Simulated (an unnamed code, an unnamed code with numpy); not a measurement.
**KLuS2: hot electrons and the phonons**

Wanted: frequencies and pressure of KLuS2 with hot electrons and cold ions.

Program: the unnamed code. Level of theory: DFT PBEsol, scalar-relativistic, plane waves, PAW. Results are calculated unless marked as measured.

Most raw output is cut from this account.

In doubt: too few empty bands were carried (step 9), so the values of those runs are not to be relied on.

**1. The starting structure**

Symmetry: R-3m, No. 166, trigonal system. Conventional cell: a = 3.949 Å, b = 3.949 Å, c = 21.871 Å, α = 90.00°, β = 90.00°, γ = 120.00°. K has 6 S at 3.15 Å nearest. Nearest to Lu lie 6 S at 2.71 Å. S has 3 Lu at 2.71 Å and 3 K at 3.15 Å nearest. Farther neighbours and most contacts between anions are not listed.

**2. Run at the given cell**

The cell keeps its given size, so that the results do not carry the functional's error in volume. The ions relax in it.

Contents of input.yaml:

```yaml
crystal:
  lattice:
    - [1.9745, 1.139978, 7.290333]
    - [-1.9745, 1.139978, 7.290333]
    - [0.0, -2.279956, 7.290333]
  atoms:
    - { symbol: K, position: [1.0, 0.0, 0.0] }
    - { symbol: Lu, position: [0.5, 0.5, 0.5] }
    - { symbol: S, position: [0.23369, 0.23369, 0.23369] }
    - { symbol: S, position: [0.76631, 0.76631, 0.76631] }
kpoints:
  mp_grid: { grid: [9, 9, 9] }
hamiltonian:
  xc: pbesol
scf:
  occupations: { method: gaussian, width: 0.02 }
output:
  forces: true
  stress: true
  eigenvalues: true
  populations: true
  write_density: true
  write_potential: true
  elf: true
  volumetric_format: npy
relax:
  adjacent_minimum: "off"
  f_tol: 0.001
  max_steps: 60
```

Command:

```console
dft run input.yaml --threads 4 --pin off --max-ram 8192MiB --backend cpu --events-out ev --progress --plain --runs-dir out
```

Elapsed: 19 s, on 4 threads of Arm Neoverse V1, shared host; peak memory 0.56 GiB; 71 s of CPU time.

Step by step:

```tsv
step	energy less that of the first step (eV)	largest force component (eV/Å)
1	0.0000	0.2000
2	0.0007	0.2150
3	-0.0046	0.0001
4	-0.0046	0.0001
```

Relaxation step 2 was tried and not accepted.

The run keeps the 12 symmetry operations that it works with, so distortions that break them were not tested.

The atoms that moved most (Å):

```tsv
atom	dx	dy	dz	length
S4	0.000	0.000	0.023	0.023
S3	0.000	0.000	-0.023	0.023
```

The relaxed structure:

```cif
data_structure
_symmetry_space_group_name_H-M 'P 1'
_symmetry_Int_Tables_number 1
_cell_length_a 7.6385
_cell_length_b 7.6385
_cell_length_c 7.6385
_cell_angle_alpha 29.961
_cell_angle_beta 29.961
_cell_angle_gamma 29.961
_cell_volume 98.46
loop_
_atom_site_label
_atom_site_type_symbol
_atom_site_fract_x
_atom_site_fract_y
_atom_site_fract_z
_atom_site_occupancy
K1 K 0.00000 0.00000 0.00000 1
Lu2 Lu 0.50000 0.50000 0.50000 1
S3 S 0.23264 0.23264 0.23264 1
S4 S 0.76736 0.76736 0.76736 1
```

This step gave:

```yaml
free_energy: -17904.8371 eV
pressure: -1.295 GPa
energy_per_atom: -4476.2093 eV
volume_per_atom: 24.61 Å³
vbm_k: 0, 0, 0
cbm_k: 0.1111, -0.4444, -0.4444
gap_on_the_ground_state_mesh: 2.223 eV
direct_gap_on_the_ground_state_mesh: 3.069 eV
```

ELF in the ac plane of the conventional cell at fractional y = 0.000, with atoms of K and Lu and S within 0.2 Å of it. It is the smooth field of the valence electrons, not physical close to the nuclei.

Ten even steps from '_' (0.01) to '@' (0.84), each cell a mean:
```
@@@@%%++::__....____--##@@@@
........--++######++::......
____..--**##%%%%%%##++::____
::::........::::..........::
%%%%%%**--..______::==##%%%%
::++@@@@%%++..__::**@@@@%%==
@@@@@@##==::____..--**%%@@@@
==--..____::----::..__..::--
__________....::..__________
____..::==++++++++==--::____
......::++##%%%%%%##==::....
@@@@##--..::--==--..::++%%@@
%%%%**--::--==++==::..==##%%
____..--**%%%%%%%%##++::..__
____..::----====----::..____
__________..::::::..________
++==--..__..::::::..__::--++
@@@@@@%%**::____..==##@@@@@@
--**@@@@%%==..__::**@@@@%%==
%%%%##++::..______..--**##%%
........::::::--::::........
____..--**%%%%@@%%##++::____
--::....::==****++--....::--
%%@@@@##::________..==%%@@@@
```
Columns run along a (3.9 Å), rows up along c (21.9 Å), edges of the conventional cell, whose origin can differ from the input's. Atoms in or near the plane, at fractional coordinates: K at (0.00, 0.00), Lu at (0.00, 0.50), S at (0.00, 0.23), S at (0.00, 0.77).

Electrostatic potential energy in the ac plane of the conventional cell at fractional y = 0.000, with atoms of K and Lu and S within 0.2 Å of it. With pseudopotentials it is smooth inside the atoms' cores, unlike the true potential.

Values in eV, 24 rows by 14 columns, each cell a mean:
```
-24 -20 -10   2   7   9  10  10  10   9   6  -3 -15 -22
  8   9  10  10  11  11  10  10  11  11  11  10   9   9
 11  11  11  11  10   9   7   7   8   9  10  11  11  11
 11  11  10   9   7   5   3   3   4   6   8  10  11  11
 -6  -3   3   7   7   6   4   4   5   6   8   6   1  -5
-23 -28 -21   0   9  10  10  10  10  10   6  -8 -27 -26
 -5  -2   4   9  10  11  10  10  10  11  10   7   2  -4
 11  11  10  10   9   7   7   6   7   8   9  10  10  11
 11  10  10  10   9   8   7   7   8   8   9  10  10  11
 11  11  11  11  11  10  10  10  10  11  11  11  11  11
  0   2   5   8   9   9   9   9   9   9   9   7   4   1
-33 -32 -26  -9   3   8  10  10   9   7   0 -17 -29 -32
-29 -27 -20  -5   5   8  10  10   9   7   2 -12 -24 -29
  5   6   8   9  10   9   9   9   9  10  10   9   7   6
 11  11  11  11  11  10  10  10  10  11  11  11  11  11
 10  10  10   9   9   8   7   6   7   8   9  10  10  10
 11  11  10  10   9   8   7   7   8   8   9  10  11  11
-13  -9  -1   7  10  11  11  11  11  11  10   5  -5 -11
-23 -28 -20   0   8  10  10  10  10   9   6  -8 -25 -26
  1   4   7   8   7   5   3   2   4   6   8   8   6   2
 11  11  11   9   8   6   4   4   5   6   8  10  11  11
 11  11  11  11  10   9   8   8   8  10  11  11  11  11
  6   7   8  10  10  11  11  11  11  11  10   9   8   6
-29 -26 -16   0   7   9  10  10  10   8   5  -6 -21 -28
```
Columns run along a (3.9 Å; values clipped at the 3rd and 97th percentile), rows up along c (21.9 Å), edges of the conventional cell, whose origin can differ from the input's. Atoms in or near the plane, at fractional coordinates: K at (0.00, 0.00), Lu at (0.00, 0.50), S at (0.00, 0.23), S at (0.00, 0.77).

Valence density in the ac plane of the conventional cell at fractional y = 0.000, with atoms of K and Lu and S within 0.2 Å of it. It is the smooth field of the valence electrons, not physical close to the nuclei.

Values in e/Å³, 24 rows by 14 columns, each cell a mean:
```
 3  2  1  0  0  0  0  0  0  0  0  1  2  2
 0  0  0  0  0  0  0  0  0  0  0  0  0  0
 0  0  0  0  0  0  0  0  0  0  0  0  0  0
 0  0  0  0  0  0  0  0  0  0  0  0  0  0
 1  1  0  0  0  0  0  0  0  0  0  0  1  1
 1  1  1  1  0  0  0  0  0  0  0  1  1  1
 1  1  0  0  0  0  0  0  0  0  0  0  1  1
 0  0  0  0  0  0  0  0  0  0  0  0  0  0
 0  0  0  0  0  0  0  0  0  0  0  0  0  0
 0  0  0  0  0  0  0  0  0  0  0  0  0  0
 0  0  0  0  0  0  0  0  0  0  0  0  0  0
22 12  4  1  0  0  0  0  0  0  0  2  6 17
14  8  3  1  0  0  0  0  0  0  0  1  4 11
 0  0  0  0  0  0  0  0  0  0  0  0  0  0
 0  0  0  0  0  0  0  0  0  0  0  0  0  0
 0  0  0  0  0  0  0  0  0  0  0  0  0  0
 0  0  0  0  0  0  0  0  0  0  0  0  0  0
 1  1  1  0  0  0  0  0  0  0  0  0  1  1
 1  1  1  1  0  0  0  0  0  0  0  1  1  1
 1  0  0  0  0  0  0  0  0  0  0  0  0  0
 0  0  0  0  0  0  0  0  0  0  0  0  0  0
 0  0  0  0  0  0  0  0  0  0  0  0  0  0
 0  0  0  0  0  0  0  0  0  0  0  0  0  0
 3  3  2  0  0  0  0  0  0  0  0  1  2  3
```
Columns run along a (3.9 Å), rows up along c (21.9 Å), edges of the conventional cell, whose origin can differ from the input's. Atoms in or near the plane, at fractional coordinates: K at (0.00, 0.00), Lu at (0.00, 0.50), S at (0.00, 0.23), S at (0.00, 0.77).

**3. Ground state, smearing width 0.05 eV, width 0.05 eV**

A self-consistent run at this geometry gives its density, potential and energy.

Contents of input.yaml:

```yaml
crystal:
  lattice:
    - [1.9744999078, 1.1399780533, 7.290333]
    - [-1.9744999078, 1.1399780533, 7.290333]
    - [0.0, -2.2799561065, 7.290333]
  atoms:
    - { symbol: K, position: [1.0, 0.0, 0.0] }
    - { symbol: Lu, position: [0.5, 0.5, 0.5] }
    - { symbol: S, position: [0.23264479, 0.23264479, 0.23264479] }
    - { symbol: S, position: [0.76735521, 0.76735521, 0.76735521] }
kpoints:
  mp_grid: { grid: [12, 12, 12] }
hamiltonian:
  xc: pbesol
scf:
  occupations: { method: fermi_dirac, width: 0.05 }
  n_extra_bands: 10
output:
  forces: true
  stress: true
  eigenvalues: true
  populations: true
```

Elapsed: 12 s, on 4 threads; peak memory 0.73 GiB; 46 s of CPU time.

Numbers from this step:

```
free energy                         : -17904.8372 eV
CBM k                               : 0, -0.5, -0.5
gap on the ground-state mesh        : 2.194 eV
direct gap on the ground-state mesh : 3.062 eV
```

At this level the gap is 2.19 eV on the k-mesh of the self-consistent run, which can miss the band edges.

**4. Phonons, smearing width 0.05 eV, width 0.05 eV**

The force constants come from the linear response of the density to a displacement.

input.yaml: that of step 3 with these lines changed.

```diff
@@ -18,5 +18,4 @@
 output:
-  forces: true
-  stress: true
   eigenvalues: true
-  populations: true
+phonons:
+  method: dfpt
```

It took 9.8 min on 4 threads; peak memory 4.5 GiB; 38 min of CPU time.

Numbers from this step:

```yaml
point_group: -3m
```

**5. Self-consistent run, smearing width 0.2 eV, width 0.2 eV**

Against step 3, at the same geometry, the smearing width changes.

input.yaml: that of step 4 with these lines changed.

```diff
@@ -15,7 +15,8 @@
 scf:
-  occupations: { method: fermi_dirac, width: 0.05 }
+  occupations: { method: fermi_dirac, width: 0.2 }
   n_extra_bands: 10
 output:
+  forces: true
+  stress: true
   eigenvalues: true
-phonons:
-  method: dfpt
+  populations: true
```

It took 12 s on 4 threads; peak memory 0.73 GiB.

Against step 3 (now smearing width 0.2 eV and width 0.2 eV), the free energy moves by -0.1 meV an atom and the gap on the ground-state mesh stays at 2.19 eV.

**6. Phonons, smearing width 0.2 eV, width 0.2 eV**

Against step 4, at the same geometry, the smearing width changes.

input.yaml: that of step 5 with these lines changed.

```diff
@@ -18,5 +18,4 @@
 output:
-  forces: true
-  stress: true
   eigenvalues: true
-  populations: true
+phonons:
+  method: dfpt
```

Run time: 10 min. Hardware: 4 threads; peak memory 4.7 GiB; 40 min of CPU time.

Against step 4 (now smearing width 0.2 eV and width 0.2 eV), the free energy moves by -0.1 meV an atom and the gap on the ground-state mesh stays at 2.19 eV.

**7. Self-consistent run, smearing width 0.5 eV, width 0.5 eV**

The geometry of step 5 again, with the smearing width changed.

input.yaml: that of step 6 with these lines changed.

```diff
@@ -15,7 +15,8 @@
 scf:
-  occupations: { method: fermi_dirac, width: 0.2 }
+  occupations: { method: fermi_dirac, width: 0.5 }
   n_extra_bands: 10
 output:
+  forces: true
+  stress: true
   eigenvalues: true
-phonons:
-  method: dfpt
+  populations: true
```

Run time: 12 s. Hardware: 4 threads; peak memory 0.73 GiB; 46 s of CPU time.

Against step 5 (now smearing width 0.5 eV and width 0.5 eV), the free energy moves by -19.5 meV an atom, the gap on the ground-state mesh goes from 2.19 to 2.23 eV and the pressure goes from -1.30 GPa to -1.28 GPa.

**8. Phonons, smearing width 0.5 eV, width 0.5 eV**

The geometry of step 6 again, with the smearing width changed.

input.yaml: that of step 7 with these lines changed.

```diff
@@ -18,5 +18,4 @@
 output:
-  forces: true
-  stress: true
   eigenvalues: true
-  populations: true
+phonons:
+  method: dfpt
```

Wall time 13 min (4 threads); peak memory 4.8 GiB.

Against step 6 (now smearing width 0.5 eV and width 0.5 eV), the free energy moves by -19.5 meV an atom and the gap on the ground-state mesh goes from 2.19 to 2.23 eV.

**9. Ground state, smearing width 0.9 eV, width 0.9 eV**

Against step 7, at the same geometry, the smearing width changes.

input.yaml: that of step 8 with these lines changed.

```diff
@@ -15,7 +15,8 @@
 scf:
-  occupations: { method: fermi_dirac, width: 0.5 }
+  occupations: { method: fermi_dirac, width: 0.9 }
   n_extra_bands: 10
 output:
+  forces: true
+  stress: true
   eigenvalues: true
-phonons:
-  method: dfpt
+  populations: true
```

Wall time 13 s (4 threads); peak memory 0.73 GiB.

Against step 7 (now smearing width 0.9 eV and width 0.9 eV), the free energy moves by -206.2 meV an atom, the pressure goes from -1.28 to -0.48 GPa and the direct gap on the ground-state mesh goes from 3.09 eV to 3.21 eV.

**10. The series**

This step: DFT PBEsol, scalar-relativistic, plane waves, PAW (unnamed code with numpy post-processing).

At the cell of the ground state; adiabatic phonons, no LO-TO term. Series, by row:

```tsv
Fermi-Dirac width x as an electron temperature (eV)	electron temperature (K)	pressure change (GPa)	gap between the band sets (eV)	Fermi level - valence top (eV)	largest force component (eV/Å)	highest Γ mode (cm⁻¹)	lowest optical Γ mode (cm⁻¹)	lowest mode off Γ (cm⁻¹)
0.05	580	-0.001	2.194	1.104	1.00e-4	272.9	93.5	-
0.2	2321	-0.002	2.195	1.161	1.00e-4	272.9	93.5	-
0.5	5802	0.014	2.227	1.328	0.0123	269.3	94	-
0.9	10444	0.81	2.36	1.583	0.0326	-	-	-
```

Table of frequency by Fermi-Dirac width x as an electron temperature:

```tsv
Fermi-Dirac width x as an electron temperature (eV)	highest Γ mode (cm⁻¹)	lowest optical Γ mode (cm⁻¹)
0.050	273	93.5
0.200	273	93.5
0.500	269	94
0.900	-	-
```

**11. Phonons, smearing width 0.9 eV, width 0.9 eV**

A run of this session that gave no result, listed at the end.

This step: DFT PBEsol, scalar-relativistic, plane waves, PAW (unnamed code).

input.yaml: that of step 9 with these lines changed.

```diff
@@ -18,5 +18,4 @@
 output:
-  forces: true
-  stress: true
   eigenvalues: true
-  populations: true
+phonons:
+  method: dfpt
```

Elapsed: 31 s, on 4 threads; peak memory 1.3 GiB.

The run ended with an error after its SCF cycle had converged; no result of it is taken.

**12. Dispersion with thermal carriers, carrier screening no**

input.yaml, the sections that differ from step 11:

```yaml
scf:
  occupations: { method: fermi_dirac, width: 0.2 }
  n_extra_bands: 10
phonons:
  method: dfpt
  qmesh: [2, 2, 2]
  temperatures: { t_max: 1000, t_step: 50 }
  qpath:
    path:
      - [[0.0, 0.0, 0.0], [0.5, 0.5, 0.5], [0.81703261, 0.18296739, 0.5]]
      - [[0.5, -0.18296739, 0.18296739], [0.5, 0.0, 0.0], [0.0, 0.0, 0.0], [0.3414837, -0.3414837, 0.0]]
      - [[0.6585163, 0.0, 0.3414837], [0.5, 0.0, 0.5], [0.0, 0.0, 0.0]]
    npoints: 10
# crystal, kpoints, hamiltonian, output: as in step 11
```

Wall time 19 min (4 threads); peak memory 5 GiB.

The run was cut off at the time limit after its SCF cycle had converged; no result of it is taken.

The program's message: “Warning: render”

**13. Dispersion with thermal carriers, carrier screening yes**

input.yaml: that of step 12 with these lines changed.

```diff
@@ -29 +29,2 @@
     npoints: 10
+  carrier_screening: true
```

It took 17 min on 4 threads; peak memory 5 GiB.

The run was cut off at the time limit after its SCF cycle had converged; no result of it is taken.

The program's message: “Warning: render”

**14. Outcome**

```yaml
fermi_dirac_width_x_as_an_electron_temperature_ev_first_and_last: 0.05 and 0.9
electron_temperature_k_first_and_last: 580 and 10444
pressure_change_gpa_first_and_last: -0.001 and 0.81
gap_between_the_band_sets_ev_first_and_last: 2.194 and 2.360
fermi_level_valence_top_ev_first_and_last: 1.104 and 1.583
largest_force_component_ev_a_first_and_last: 1.00e-4 and 0.0326
```

In words: At the last point the carriers raise the mean pressure on the clamped cell by 0.8 GPa. Frequencies are ranked by size, not followed by pattern, so where modes cross a single mode can soften far more than these figures show. Members whose phonon run failed have blanks; those runs are listed at the end. In the members of the series only the zone centre was solved for the phonons. The ions stay cold while the electrons are hot. Spin–orbit coupling is left out, which can shift and split bands of the heavier elements.

[Launcher and loader lines and one remark on files are left out of these logs.]

[Logs are printed without paths, hosts, clocks, repeated set-up lines and the standing remarks that a program may print on its own settings, such as how far it seeks lower states.]

[Hosts, paths, dates, database ids (printed as entryN), source tags and the programs' standing remarks are cut or masked in the printed files.]
